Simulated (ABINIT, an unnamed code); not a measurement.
# K2Se (Fm-3m): G0W0 on several meshes in ABINIT

Wanted: mesh dependence and cost of G0W0 for K2Se (Fm-3m).

Main program and level: ABINIT 10.8.3; LDA and many-body steps on it, plane waves.

### Step 1. The starting structure

Symmetry: Fm-3m, No. 225, cubic system. The conventional cell has a = 7.676 Å, b = 7.676 Å, c = 7.676 Å, α = 90.00°, β = 90.00°, γ = 90.00°. Nearest to K lie 4 Se at 3.32 Å. Nearest to Se lie 8 K at 3.32 Å. Farther neighbours and most contacts between anions are not listed.

The cell and positions come from the Crystallography Open Database and are kept as given unless a step says otherwise.

### Step 2. Empty states on the mesh, 2×2×2 mesh, 224 bands

This step: ABINIT 10.8.3; DFT, LDA, plane waves, norm-conserving pseudopotentials.

The sums over transitions need many empty states on a uniform mesh; this step solves for them.

run.abi

```
acell 3*1.0 Angstrom
rprim 
  0.000000000000 3.838000000000 3.838000000000
  3.838000000000 0.000000000000 3.838000000000
  3.838000000000 3.838000000000 0.000000000000
ntypat 2
znucl 19 34
natom 3
typat 1 1 2
xred 
  0.250000000000 0.250000000000 0.250000000000
  0.750000000000 0.750000000000 0.750000000000
  0.000000000000 0.000000000000 0.000000000000
pp_dirpath "pseudos"
pseudos "K.upf, Se.upf"
ecut 48
ngkpt 2 2 2
nshiftk 1
shiftk 0 0 0
kptopt 1
chksymbreak 0
iscf -2
irdden 1
istwfk *1
nband 224
nbdbuf 20
tolwfr 1e-09
nstep 60
prtvol 0
indata_prefix "in"
outdata_prefix "out"
tmpdata_prefix "tmp"
```

The run is started by

```sh
> OMP_NUM_THREADS=1 mpirun -n 4 abinit run.abi > log
```

Numbers of over 12 decimals in the logs are rounded to 6 here.

The log of the run:

```text
.Version 10.8.3 of ABINIT. v10.8.2 released Aug 2026.

 Symmetries : space group Fm -3 m (#225); Bravais cF (face-center cubic)
[... echo of the input left out ...]
== DATASET  1 ==================================================================
-   mpi_nproc: 4, omp_nthreads: 1 (-1 if OMP is not activated)
-    --> not optimal distribution: autoparal keyword recommended in input file <--

--- !DatasetInfo
iteration_state: {dtset: 1, }
dimensions: {natom: 3, nkpt: 3, mband: 224, nsppol: 1, nspinor: 1, nspden: 1, mpw: 12150, }
cutoff_energies: {ecut:  48.0, pawecutdg:  -1.0, }
[...]
2.90549    2.90549    2.93062    2.93062    2.93062    2.95518    2.95518    2.95518
   3.01411    3.01412    3.01418    3.04046    3.04279    3.05668    3.05755    3.07210
 prteigrs : prtvol=0 or 1, do not print more k-points.

== END DATASET(S) ==============================================================
================================================================================

 -outvars: echo values of variables after computation  --------
            nband         224
             nkpt           3
          spgroup         225
 [... the other variables as echoed above ...]

 Calculation completed.
```

Run time: 1.9 min. Hardware: 4 MPI ranks of Arm Neoverse V1, shared host; peak memory 0.49 GiB; 7.8 min of CPU time.

This step gave:

| Property | Result |
| --- | --- |
| gap | 1.896 eV |
| k of the valence top | 0.5, 0.5, 0 |
| k of the conduction bottom | 0, 0, 0 |
| least direct gap | 2.037 eV |
| k points computed | 3 |
| lowest point of the top converged band, above the valence top | 72.8378 eV |

On this mesh the gap is 1.896 eV.

The density comes from a self-consistent run that is not shown.

### Step 3. Screening, 2×2×2 mesh, 95 bands, screening to 114.3 eV

The RPA dielectric matrix is built and inverted for each q.

This step: RPA screening on LDA, plane waves, norm-conserving pseudopotentials.

run.abi: that of step 2 with these lines changed.

```diff
@@ -21,10 +21,11 @@
 chksymbreak 0
-iscf -2
-irdden 1
 istwfk *1
-nband 224
-nbdbuf 20
-tolwfr 1e-09
-nstep 60
-prtvol 0
+occopt 1
+irdwfk 1
+optdriver 3
+nband 95
+ecuteps 4.2
+inclvkb 2
+awtr 1
+symchi 1
 indata_prefix "in"
```

The log of the run:

```text
.Version 10.8.3 of ABINIT. v10.8.2 released Aug 2026.

 Symmetries : space group Fm -3 m (#225); Bravais cF (face-center cubic)
[... echo of the input left out ...]
== DATASET  1 ==================================================================
-   mpi_nproc: 4, omp_nthreads: 1 (-1 if OMP is not activated)

--- !DatasetInfo
iteration_state: {dtset: 1, }
dimensions: {natom: 3, nkpt: 3, mband: 95, nsppol: 1, nspinor: 1, nspden: 1, mpw: 12150, }
cutoff_energies: {ecut:  48.0, pawecutdg:  -1.0, }
electrons: {nelect:   4.20000000E+01, charge:   0.00000000E+00, occopt:   1.00000000E+00, tsmear:   1.00000000E-02, }

 SCREENING: Calculation of the susceptibility and dielectric matrices

 Based on a program developped by R.W. Godby, V. Olevano, G. Onida, and L. Reining.
 Incorporated in ABINIT by V. Olevano, G.-M. Rignanese, and M. Torrent.
.Using double precision arithmetic ; gwpc =  8

[... cell and pseudopotentials left out ...]
--------------------------------------------------------------------------------

 ==== K-mesh for the wavefunctions ====
 Number of points in the irreducible wedge :     3
[... list of points left out ...]
 Together with 48 symmetry operations and time-reversal symmetry
 yields     8 points in the full Brillouin Zone.

 ==== Q-mesh for the screening function ====
 Number of points in the irreducible wedge :     3
[... list of points left out ...]
 Together with 48 symmetry operations and time-reversal symmetry
 yields     8 points in the full Brillouin Zone.

 setmesh: FFT mesh size selected  =    45x   45x   45
          total number of points  =        91125

 vcoul_init : cutoff-mode = AUXILIARY_FUNCTION
 q-points for optical limit:   1
     1)      0.000010    0.000020    0.000030

- screening: taking advantage of time-reversal symmetry
- Maximum band index for partially occupied states nbvw = 21
- Remaining bands to be divided among processors   nbcw = 74
- Number of bands treated by each node ~18

 Number of electrons calculated from density =   42.0000; Expected =   42.0000
 average of density, n =  0.055044
 r_s =    1.6308
 omega_plasma =   22.6313 [eV]

 calculating chi0 at frequencies [eV] :
  1    0.000000E+00    0.000000E+00
  2    0.000000E+00    2.263130E+01

--------------------------------------------------------------------------------
  q-point number  1        q = ( 0.000000, 0.000000, 0.000000) [r.l.u.]
--------------------------------------------------------------------------------
[... chi0 elements left out ...]
 For q-point:  0.000010 0.000020 0.000030
  dielectric constant =   4.5328
  dielectric constant without local fields =   5.5602

  Average fulfillment of the sum rule on Im[epsilon] for q-point    1 :     37.22  [%]
[... wings left out ...]
  q-point number  2        q = ( 0.500000, 0.000000, 0.000000) [r.l.u.]
--------------------------------------------------------------------------------
[... chi0 elements left out ...]
  Average fulfillment of the sum rule on Im[epsilon] for q-point    2 :     41.34  [%]

 [... 1 further q-points ...]
```

It took 16 s on 4 MPI ranks; peak memory 1.3 GiB.

Numbers from this step:

- ε∞ with local fields, on this mesh, along the program's q direction: 4.533
- the same without local fields: 5.560
- plasma frequency: 22.63 eV
- plane waves in the screening matrix: 331

Local fields lower ε∞ by 18 %. On a Γ-centred mesh this coarse the value itself is usually too large, while a short band sum pulls it down.

### Step 4. 2×2×2

The self-energy is evaluated for the states that the input lists, and the levels follow from it, in one-shot runs by the linearised quasiparticle equation.

This step: G0W0 on LDA, plane waves, norm-conserving pseudopotentials.

run.abi: that of step 3 with these lines changed.

```diff
@@ -24,8 +24,17 @@
 irdwfk 1
-optdriver 3
+optdriver 4
 nband 95
+gwcalctyp 0
+ecutsigx 48
+symsigma 1
+nkptgw 2
+kptgw 
+  0.5000000000 0.5000000000 0.0000000000
+  0.0000000000 0.0000000000 0.0000000000
+bdgw 
+  20 23
+  19 24
 ecuteps 4.2
-inclvkb 2
-awtr 1
-symchi 1
+irdscr 1
+ppmodel 1
 indata_prefix "in"
```

The log of the run:

```text
.Version 10.8.3 of ABINIT. v10.8.2 released Aug 2026.

 Symmetries : space group Fm -3 m (#225); Bravais cF (face-center cubic)
[... echo of the input left out ...]
== DATASET  1 ==================================================================
-   mpi_nproc: 4, omp_nthreads: 1 (-1 if OMP is not activated)

--- !DatasetInfo
iteration_state: {dtset: 1, }
dimensions: {natom: 3, nkpt: 3, mband: 95, nsppol: 1, nspinor: 1, nspden: 1, mpw: 12150, }
cutoff_energies: {ecut:  48.0, pawecutdg:  -1.0, }
electrons: {nelect:   4.20000000E+01, charge:   0.00000000E+00, occopt:   1.00000000E+00, tsmear:   1.00000000E-02, }

 SIGMA: Calculation of the GW corrections

 Based on a program developped by R.W. Godby, V. Olevano, G. Onida, and L. Reining.
 Incorporated in ABINIT by V. Olevano, G.-M. Rignanese, and M. Torrent.
.Using double precision arithmetic ; gwpc =  8

[... cell and pseudopotentials left out ...]
--------------------------------------------------------------------------------

 ==== K-mesh for the wavefunctions ====
 Number of points in the irreducible wedge :     3
[... list of points left out ...]
 Together with 48 symmetry operations and time-reversal symmetry
 yields     8 points in the full Brillouin Zone.

 ==== Q-mesh for screening function ====
 Number of points in the irreducible wedge :     3
[... list of points left out ...]
 Together with 48 symmetry operations and time-reversal symmetry
 yields     8 points in the full Brillouin Zone.

 vcoul_init : cutoff-mode = AUXILIARY_FUNCTION
 q-points for optical limit:   1
     1)      0.000010    0.000020    0.000030
 setmesh: FFT mesh size selected  =    64x   64x   64
          total number of points  =       262144

 Number of electrons calculated from density =   42.0000; Expected =   42.0000
 average of density, n =  0.055044
 r_s =    1.6308
 omega_plasma =   22.6313 [eV]

 === KS Band Gaps ===
  >>>> For spin  1
   Minimum direct gap =   2.0370 [eV], located at k-point      :   0.0000  0.0000  0.0000
   Fundamental gap    =   1.8954 [eV], Top of valence bands at :   0.5000  0.5000  0.0000
                                       Bottom of conduction at :   0.0000  0.0000  0.0000
 SIGMA fundamental parameters:
 PLASMON POLE MODEL  1
 number of plane-waves for SigmaX                12039
 number of plane-waves for SigmaC and W            331
 number of plane-waves for wavefunctions         12039
 number of bands                                    95
 number of independent spin polarizations            1
 number of spinorial components                      1
 number of k-points in IBZ                           3
 number of q-points in IBZ                           3
 number of symmetry operations                      48
 number of k-points in BZ                            8
 number of q-points in BZ                            8
 number of frequencies for dSigma/dE                 9
 frequency step for dSigma/dE [eV]                0.25
 number of omega for Sigma on real axis              0
 max omega for Sigma on real axis  [eV]           0.00
 zcut for avoiding poles [eV]                     0.10

 EPSILON^-1 parameters (SCR file):
 dimension of the eps^-1 matrix on file            331
 dimension of the eps^-1 matrix used               331
 number of plane-waves for wavefunctions         12039
 number of bands                                    95
 number of q-points in IBZ                           3
 number of frequencies                               2
 number of real frequencies                          1
 number of imag frequencies                          1

 matrix elements of self-energy operator (all in [eV])

 Perturbative Calculation

--- !SelfEnergy_ee
iteration_state: {dtset: 1, }
kpoint     : [   0.500,    0.500,    0.000, ]
spin       : 1
KS_gap     :    3.186
QP_gap     :    4.255
Delta_QP_KS:    1.068
data: !SigmaeeData |
     Band     E0 <VxcDFT>   SigX SigC(E0)      Z dSigC/dE  Sig(E)    E-E0       E
       20   1.333 -12.865 -15.166   1.894   0.794  -0.260 -13.188  -0.323   1.009
       21   1.333 -12.865 -15.166   1.894   0.794  -0.260 -13.188  -0.323   1.009
       22   4.519  -6.138  -2.411  -2.839   0.838  -0.193  -5.393   0.745   5.264
       23   6.073  -8.433  -3.605  -3.072   0.830  -0.205  -6.977   1.457   7.529

--- !SelfEnergy_ee
iteration_state: {dtset: 1, }
kpoint     : [   0.000,    0.000,    0.000, ]
spin       : 1
KS_gap     :    2.037
QP_gap     :    3.217
Delta_QP_KS:    1.180
data: !SigmaeeData |
     Band     E0 <VxcDFT>   SigX SigC(E0)      Z dSigC/dE  Sig(E)    E-E0       E
       19   1.191 -12.522 -14.767   1.874   0.793  -0.261 -12.816  -0.294   0.897
       20   1.191 -12.522 -14.767   1.874   0.793  -0.261 -12.816  -0.294   0.897
       21   1.191 -12.522 -14.767   1.874   0.793  -0.261 -12.816  -0.294   0.897
       22   3.228  -7.106  -3.228  -2.818   0.836  -0.196  -6.219   0.886   4.114
       23   6.490  -8.961  -3.837  -3.052   0.830  -0.205  -7.242   1.719   8.209
       24   6.490  -8.961  -3.837  -3.052   0.830  -0.205  -7.242   1.719   8.209

== END DATASET(S) ==============================================================
================================================================================

 -outvars: echo values of variables after computation  --------
           etotal      0.0000000000E+00
            nband          95
             nkpt           3
          spgroup         225
 [... the other variables as echoed above ...]

 Calculation completed.
```

The job ended after 9.5 s (4 MPI ranks; peak memory 1.2 GiB).

This step gave:

```yaml
g0w0_gap_on_the_points_computed: 3.105 eV
starting_gap_on_the_mesh: 1.896 eV
k_of_the_valence_top: 0.5, 0.5, 0
k_of_the_conduction_bottom: 0, 0, 0
z_at_the_valence_top: 0.794
z_at_the_conduction_bottom: 0.836
least_direct_g0w0_gap_on_the_computed_points: 3.217 eV
```

The gap on the mesh goes from 1.90 eV to 3.10 eV, a correction of +1.21 eV.

### Step 5. Empty states on the mesh, 4×4×4 mesh, 103 bands

This step: DFT, LDA, plane waves, norm-conserving pseudopotentials.

run.abi: that of step 4 with these lines changed.

```diff
@@ -16,3 +16,3 @@
 ecut 48
-ngkpt 2 2 2
+ngkpt 4 4 4
 nshiftk 1
@@ -21,20 +21,10 @@
 chksymbreak 0
+iscf -2
+irdden 1
 istwfk *1
-occopt 1
-irdwfk 1
-optdriver 4
-nband 95
-gwcalctyp 0
-ecutsigx 48
-symsigma 1
-nkptgw 2
-kptgw 
-  0.5000000000 0.5000000000 0.0000000000
-  0.0000000000 0.0000000000 0.0000000000
-bdgw 
-  20 23
-  19 24
-ecuteps 4.2
-irdscr 1
-ppmodel 1
+nband 103
+nbdbuf 8
+tolwfr 1e-09
+nstep 60
+prtvol 0
 indata_prefix "in"
```

The log of the run:

```text
.Version 10.8.3 of ABINIT. v10.8.2 released Aug 2026.

 Symmetries : space group Fm -3 m (#225); Bravais cF (face-center cubic)
[... echo of the input left out ...]
== DATASET  1 ==================================================================
-   mpi_nproc: 4, omp_nthreads: 1 (-1 if OMP is not activated)

--- !DatasetInfo
iteration_state: {dtset: 1, }
dimensions: {natom: 3, nkpt: 8, mband: 103, nsppol: 1, nspinor: 1, nspden: 1, mpw: 12180, }
cutoff_energies: {ecut:  48.0, pawecutdg:  -1.0, }
[...]
1.26891    1.26891    1.28478    1.28478    1.32245    1.43660    1.44050    1.44050
   1.44182    1.44182    1.44182    1.54848    1.54848    1.54848    1.57473    1.57473
   1.57473    1.58510    1.58510    1.58513    1.60212    1.60213    1.60329
 prteigrs : prtvol=0 or 1, do not print more k-points.

== END DATASET(S) ==============================================================
================================================================================

 -outvars: echo values of variables after computation  --------
            nband         103
             nkpt           8
          spgroup         225
 [... the other variables as echoed above ...]

 Calculation completed.
```

Elapsed: 71 s, on 4 MPI ranks; peak memory 0.54 GiB; 4.7 min of CPU time.

This step gave:

* gap: 1.896 eV
* k of the valence top: 0.5, 0.5, 0
* k of the conduction bottom: 0, 0, 0
* least direct gap: 2.037 eV
* k points computed: 8
* lowest point of the top converged band, above the valence top: 37.98 eV

On this mesh the gap is 1.896 eV.

[end of part 1 of 2]

[Paths, hosts, dates, memory and timing lines, banners, echoed tables and standing remarks are left out of the program output.]

[Logs are printed without paths, hosts, clocks, repeated set-up lines and the standing remarks that a program may print on its own settings, such as how far it seeks lower states.]

[Runs of the session that timed out or met a known fault of the program may be left out.]

[Hosts, paths, dates, database ids (printed as entryN), source tags and the programs' standing remarks are cut or masked in the printed files.]

[G0W0 gaps are taken among the corrected bands and points alone; a level outside them can change the order at an edge.]

[Where the unnamed code stands beside ABINIT at settings called matched, ABINIT's density can come from a denser mesh and the files from another edition; pairs whose starting gaps differed by over 0.03 eV were left out, so agreement reads better than it is.]
